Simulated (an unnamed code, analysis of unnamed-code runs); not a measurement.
# AlClO (Pmmn):V_Cl, thermodynamic levels from a 36-atom cell

Charge states of V_Cl in AlClO (Pmmn), set against the band edges. Model: a cell of 36 host atoms with 1 Cl taken out.

Calculated with the unnamed code; place-levels on PBEsol runs: charge-transition levels and formation energies with image-charge correction and potential alignment at the atomic sites.

## Step 1: The starting structure

The cell holds 35 atoms: 12 Al, 11 Cl and 12 O. Its edges and angles: a = 9.417 Å, b = 7.924 Å, c = 8.287 Å, α = 90.0°, β = 90.0°, γ = 66.7°. It derives from AlClO (space group Pmmn). Nearest the centre at fractional (0.500, 0.500, 0.698): Al13 at 2.30 Å, Al24 at 2.30 Å, O23 at 2.89 Å, Cl6 at 3.14 Å, Cl29 at 3.14 Å, O20 at 3.20 Å, O10 at 3.20 Å, O32 at 3.20 Å.

As a file:

```xyz
35
Lattice="9.4166 0.0000 0.0000 3.1389 7.2757 0.0000 0.0000 0.0000 8.2875" Properties=species:S:1:pos:R:3 pbc="T T T"
Al    1.5694    3.6379    7.4646
Al    1.5694    0.0000    7.4646
Al    3.1389    5.4568    0.8229
Al    3.1389    1.8189    0.8229
Cl    0.0000    0.0000    5.7877
Cl    3.1389    3.6379    5.7877
Cl    1.5694    1.8189    2.4998
Cl    4.7083    5.4568    2.4998
O     1.5694    1.8189    7.8999
O     4.7083    5.4568    7.8999
O     0.0000    0.0000    0.3876
O     3.1389    3.6379    0.3876
Al    4.7083    3.6379    7.4646
Al    4.7083    0.0000    7.4646
Al    6.2777    5.4568    0.8229
Al    6.2777    1.8189    0.8229
Cl    3.1389    0.0000    5.7877
Cl    4.7083    1.8189    2.4998
Cl    7.8471    5.4568    2.4998
O     4.7083    1.8189    7.8999
O     7.8471    5.4568    7.8999
O     3.1389    0.0000    0.3876
O     6.2777    3.6379    0.3876
Al    7.8471    3.6379    7.4646
Al    7.8471    0.0000    7.4646
Al    9.4166    5.4568    0.8229
Al    9.4166    1.8189    0.8229
Cl    6.2777    0.0000    5.7877
Cl    9.4166    3.6379    5.7877
Cl    7.8471    1.8189    2.4998
Cl   10.9860    5.4568    2.4998
O     7.8471    1.8189    7.8999
O    10.9860    5.4568    7.8999
O     6.2777    0.0000    0.3876
O     9.4166    3.6379    0.3876
```

The host's dielectric constants go in as inputs: (3.43, 2.94, 3.12) for the electrons alone, (9.45, 5.08, 4.65) with the ions, computed on the host (DFPT, PBEsol, on the LDA cell), and a cell off the functional's own equilibrium shifts the ionic part.

The cell's shortest repeat is 7.9 Å.

## Step 2: What was run first

Levels follow from differences of total energies between charge states, each relaxed by itself.

Each atom starts 0.08 Å or so off its site in a random direction: a symmetric start keeps its symmetry, and would miss off-centre moves and Jahn–Teller distortions. Forces are taken at the zone centre alone. The cell holds 1 electron fewer than the neutral one, with a uniform background that keeps it neutral on the whole.

The sampling was tested on the host first: at the k-points planned (1x1x1 Gamma-centred) its energy lies 0.021 eV an atom from the dense-mesh value, so the final energies take a denser sampling.

One state's input; the others differ in charge, spin, start and seed, and in occupations where the table says so.

Contents of qp1.relax_smeared/input.yaml:

```yaml
crystal:
  lattice:
    - [3.13885122, 0.0, 0.0]
    - [3.13885122, 7.27573412, 0.0]
    - [0.0, 0.0, 8.28747699]
  atoms:
    - { symbol: Al, position: [0.0, 0.5, 0.90070797] }
    - { symbol: Al, position: [0.5, 0.0, 0.90070797] }
    - { symbol: Al, position: [0.25, 0.75, 0.09929203] }
    - { symbol: Al, position: [0.75, 0.25, 0.09929203] }
    - { symbol: Cl, position: [0.0, 0.0, 0.69836152] }
    - { symbol: Cl, position: [0.5, 0.5, 0.69836152] }
    - { symbol: Cl, position: [0.25, 0.25, 0.30163848] }
    - { symbol: Cl, position: [0.75, 0.75, 0.30163848] }
    - { symbol: O, position: [0.25, 0.25, 0.95323127] }
    - { symbol: O, position: [0.75, 0.75, 0.95323127] }
    - { symbol: O, position: [0.0, 0.0, 0.04676873] }
    - { symbol: O, position: [0.5, 0.5, 0.04676873] }
  supercell: [3, 1, 1]
  defects: [{ vacancy: 17 }]
total_charge: 1
basis:
  ecutwfc: 420
  xc_grid: 2
hamiltonian:
  xc: pbesol
kpoints:
  mp_grid: { grid: [1, 1, 1] }
scf:
  occupations: { method: fermi_dirac, width: 0.01 }
  max_iter: 80
output:
  forces: true
  charged_corrections: { epsilon: [3.43, 2.94, 3.12], static_epsilon: [9.45, 5.08, 4.65] }
relax:
  f_tol: 0.01
  max_steps: 80
  random_displacement: { amplitude: 0.08, seed: 7 }
checkpoint:
  write: "../qp1.relax_smeared.run"
  compress: false
  write_wavefunctions: true
  write_every: 100000
```

Run with:

```bash
$ dft run input.yaml --threads 4 --pin off --max-ram 7536MiB --backend cpu --events-out ev --progress --plain --runs-dir out
```

Defect states can disperse in a cell of this size, so the energy is taken again at a 2×2×2 shifted mesh, on the relaxed structure.

The run of this state that the levels use, under PBEsol:

Contents of qp1.point/input.yaml:

```yaml
crystal:
  checkpoint: "../qp1.relax_smeared.run"
  host: checkpoint
total_charge: 1
basis:
  ecutwfc: 420
  xc_grid: 2
hamiltonian:
  xc: pbesol
kpoints:
  mp_grid: { grid: [2, 2, 2], shift: [0.5, 0.5, 0.5] }
scf:
  occupations: { method: fermi_dirac, width: 0.01 }
  max_iter: 80
output:
  forces: true
  eigenvalues: true
  charged_corrections:
    epsilon: [3.43, 2.94, 3.12]
    static_epsilon: [9.45, 5.08, 4.65]
    defect_position: [0.5, 0.5, 0.698362]
  eigenstates: { localisation: true }
  populations: true
  band_densities: [{ bands: [v1, v1] }, { bands: [c1, c1] }]
  write_density: true
  write_potential: true
  volumetric_format: npy
  elf: true
checkpoint:
  read: "../qp1.relax_smeared.run"
  write: "../qp1.point.run"
  compress: false
  write_wavefunctions: false
  write_every: 100000
```

Relaxations under PBEsol at the zone centre alone; times on 4 threads of Intel Xeon Platinum 8488C (Sapphire Rapids), shared host:

```
charge  moment (μB)  occupations    outcome  steps  largest displacement against the far atoms (Å)   time
    +1            0  fermi-dirac  converged      7                                            0.23  7.5 s
     0            1  fermi-dirac  converged      6                                            0.07   12 s
```

Single points under PBEsol at a 2×2×2 shifted mesh; times on 4 threads of Intel Xeon Platinum 8488C (Sapphire Rapids), shared host:

```
charge  moment (μB)  occupations    outcome  time
    +1            0  fermi-dirac  converged  12 s
     0            1  fermi-dirac  converged  26 s
```

Distances (Å) from the ideal centre to the nearest atoms after relaxation with PBEsol:

```
charge  moment (μB)       1.       2.      3.       4.       5.      6.
     0            1  Al 2.27  Al 2.29  O 2.94  Cl 3.05  Cl 3.08  O 3.19
    +1            0  Al 2.49  Al 2.51  O 2.65  Cl 3.01  Cl 3.04  O 3.18
```

## Step 3: Placing the levels, PBEsol

A charged cell interacts with its images and the background, and its potential has another zero than the host's. place-levels removes the first by a point-charge model, screened by the static dielectric constant since the ions have relaxed around the charge, and the second by comparing potentials at atoms far from the defect.

The host is a run of the defect-free crystal in the same cutoffs, grids and k-points, so that basis and sampling errors cancel in part in the differences. Its band edges come from a run of the primitive cell that searches the zone for them. Chemical potentials are energies per atom of Cl (Cl2 molecule), run with the same functional and cutoff.

Contents of levels.point.yaml:

```yaml
host:
  run: host.point.run
  levels_from: { run: edges.point.run }
states: [qp1.point.run, q0_M1.point.run]
geometry_from:
  qp1.point.run: qp1.relax_smeared.run
  q0_M1.point.run: q0_M1.relax_smeared.run
  host.point.run: host.relax.run
chemical_potentials:
  Cl:
    energy: -1060.711994
    dataset: "<sha256 of the dataset>"
epsilon: [3.43, 2.94, 3.12]
static_epsilon: [9.45, 5.08, 4.65]
vertical:
  - { from: qp1.point.run, to: qp1.point_neutral.run }
```

Run with:

```bash
$ dft place-levels levels.point.yaml -- --threads 4 --pin off --max-ram 7536MiB
```

Numbers of over 12 decimals in the logs are rounded to 6 here.

Output:

```text
[... repeated set-up lines and file paths are left out, and long positions are rounded to six places ...]
(+1/0) 3.574 eV above the valence edge, 2.081 eV under the conduction edge
formation energy of charge +1: +0.563 eV with the Fermi level at the valence edge
formation energy of charge 0: +4.137 eV with the Fermi level at the valence edge
vertical +1 to 0: no energy, since no alignment is typed
  the change from vertical[0].from (qp1.point.run) to vertical[0].to (qp1.point_neutral.run): by its potential at epsilon [3.43, 2.94, 3.12] it stands at 0.502 0.498 0.785, with an rms radius of about 1.3 Å (1.2 0.3 0.5 Å across the planes of the cell's [...]
  edges by pbesol of host.levels_from (edges.point.run), its mesh sampled to repeats of 28.25 Å (the valence edge +0.109 eV and the conduction edge -0.688 eV from those of the host's own run), gap 5.655 eV; the host is sampled to repeats of 19.22 Å
  the defect's cells are sampled to repeats of 19.22 Å, like sampling
  charge +1: -24752.0089 eV with its correction of +0.027 eV, at epsilon [9.45, 5.08, 4.65], aligned at sites: -0.3750 eV, mean over 22 atomic sites at or beyond 3.96 Å from the defect at [0.5000, 0.5000, 0.6984], with +0.129954 for the charge's moments and [...]
  charge 0: +0.000 eV for its dipole among its images, +0.000 omitted
  of states[0] (qp1.point.run): the far atoms show a dipole or second moment of the defect's charge, for which the correction takes or leaves out 0.13 eV: further moments aren't read, and the relaxed atoms' own pattern can pass for one, so compare a larger [...]
  of states[1] (q0_M1.point.run): its displacements don't fall off away from the defect: farther atoms stand 0.011 Å off the host's places. [...]
  of vertical[0].from (qp1.point.run): its displacements don't fall off away from the defect: farther atoms stand 0.07 Å off the host's places. [...]
  of vertical[0].to (qp1.point_neutral.run): its displacements don't fall off away from the defect: farther atoms stand 0.07 Å off the host's places. [...]
```

It took 0.16 s on 4 threads of Intel Xeon Platinum 8488C (Sapphire Rapids), shared host.

Levels between the charges placed, in eV above the valence top:

```
        gap (eV)  (+1/0)
PBEsol      5.65    3.57
```

Corrections by state:

```
charge  moment (μB)  image terms and alignment (eV)  band filling (eV)                               ε used  over the lowest of its charge, as the program ranks them, band filling apart (eV)
    +1          0.0                           0.027                  -  principal values (4.65, 5.08, 9.45)                                                                              0.000
     0          1.0                           0.000                  -                                    -                                                                              0.000
```

The charged structures listed were also run neutral, and place-levels reads from each pair, by the potential or the spins, how wide the charge is by which they differ; that can be the carrier of either run.

```
charge  rms radius (Å)  spread where it is widest against the cell (Å)  wide from (Å)  reading
    +1             1.3                                            1.16           1.50   narrow
```

The neutral runs of these pairs need not share the spin of the lowest neutral state, and very wide values only mean spread over the cell.

From the program's caveats on the states, each cut to its opening words:

- charge +1: the far atoms show a dipole or second moment of the defect's charge, for which the correction takes or leaves out 0.13 eV: further moments aren't read, and the [...]
- charge +1: its displacements don't fall off away from the defect: farther atoms stand 0.07 Å off the host's places
- charge 0 (1 μB): its displacements don't fall off away from the defect: farther atoms stand 0.011 Å off the host's places

Chemical potentials of the elements' reference phases, run alike. Formation energies (elemental references), with the Fermi level at the valence top and at the conduction bottom (gap 5.65 eV):

```
charge  at valence top (eV)  at conduction bottom (eV)  correction included (eV)
    +1                 0.56                       6.22                      0.03
     0                 4.14                       4.14                      0.00
```

```
Fermi level (eV)  lowest formation energy (eV)
            0.00                          0.56
            0.51                          1.08
            1.03                          1.59
            1.54                          2.10
            2.05                          2.62
            2.57                          3.13
            3.09                          3.65
            3.60                          4.14
            4.11                          4.14
            4.63                          4.14
            5.14                          4.14
            5.65                          4.14
```

## Step 4: Effect of the sampling

The relaxations' own energies give the levels at their sampling, for comparison.

Contents of levels.relax_mesh.yaml:

```yaml
host:
  run: host.relax.run
  levels_from: { run: edges.relax.run }
states: [qp1.relax_smeared.run, q0_M1.relax_smeared.run]
chemical_potentials:
  Cl:
    energy: -1060.711994
    dataset: "<sha256 of the dataset>"
```

Run with:

```bash
$ dft place-levels levels.relax_mesh.yaml -- --threads 4 --pin off --max-ram 7536MiB
```

Output:

```text
(+1/0) 3.384 eV above the valence edge, 2.271 eV under the conduction edge
formation energy of charge +1: +0.449 eV with the Fermi level at the valence edge
formation energy of charge 0: +3.833 eV with the Fermi level at the valence edge
  edges by pbesol of host.levels_from (edges.relax.run), its mesh sampled to repeats of 28.25 Å (the valence edge +0.199 eV and the conduction edge -0.008 eV from those of the host's own run), gap 5.655 eV; the host is sampled to repeats of 7.92 Å
[... the lines on each state left out ...]
```

Wall time 0.08 s (4 threads).

Levels between neighbouring charges, in eV above the valence top:

```
                       gap (eV)  (+1/0)
the zone centre alone      5.65    3.38
 a 2×2×2 shifted mesh      5.65    3.57
```

Going from the zone centre alone to a 2×2×2 shifted mesh moves the levels that carry no band-filling term by up to 0.19 eV and formation energies against the elements by up to 0.30 eV.

## Step 5: What came out

```json
{
  "gap of the host": "5.65 eV (PBEsol)",
  "level (plus 1/0)": "3.57 eV above the valence top",
  "lowest of the charges placed, just above the valence top (0.02 eV)": "+1",
  "lowest of the charges placed, just below the conduction bottom (0.02 eV)": "0",
  "lowest formation energy at mid-gap of the charges run, elemental references": "3.39 eV"
}
```

In words: Of the charges placed (0 and +1), the lowest changes at 3.57 eV (+1/0) above the valence top, in a gap of 5.65 eV. Charges above +1 and below 0 were not placed, so these runs say nothing of levels that involve them. States placed: +1 at 0 μB; 0 at 1 μB. Other spin states or structures, where not listed, weren't placed. Going from the zone centre alone to a 2×2×2 shifted mesh moves the levels that carry no band-filling term by up to 0.19 eV and formation energies against the elements by up to 0.30 eV. Limits: the images are only 7.9 Å apart; PBEsol makes the gap too small and tends to spread out bound carriers; where a gas molecule sets a chemical potential or the host's formation energy, its binding is uncorrected; force components of up to 0.20 eV/Å remain in a run at the final settings.

[Logs are printed without paths, hosts, clocks, repeated set-up lines and the standing remarks that a program may print on its own settings, such as how far it seeks lower states.]

[Hosts, paths, dates, database ids (printed as entryN), source tags and the programs' standing remarks are cut or masked in the printed files.]

[Where a table of states has a column of steps, it counts the stored structures, which are thinned; the runs took as many ionic steps or more.]

[A defect's name tells the site on which it was built; relaxed atoms can leave that site.]

[For some hosts the program warned that the k-mesh of the response run may be too coarse for force constants and the static dielectric constant; such warnings are not shown here.]
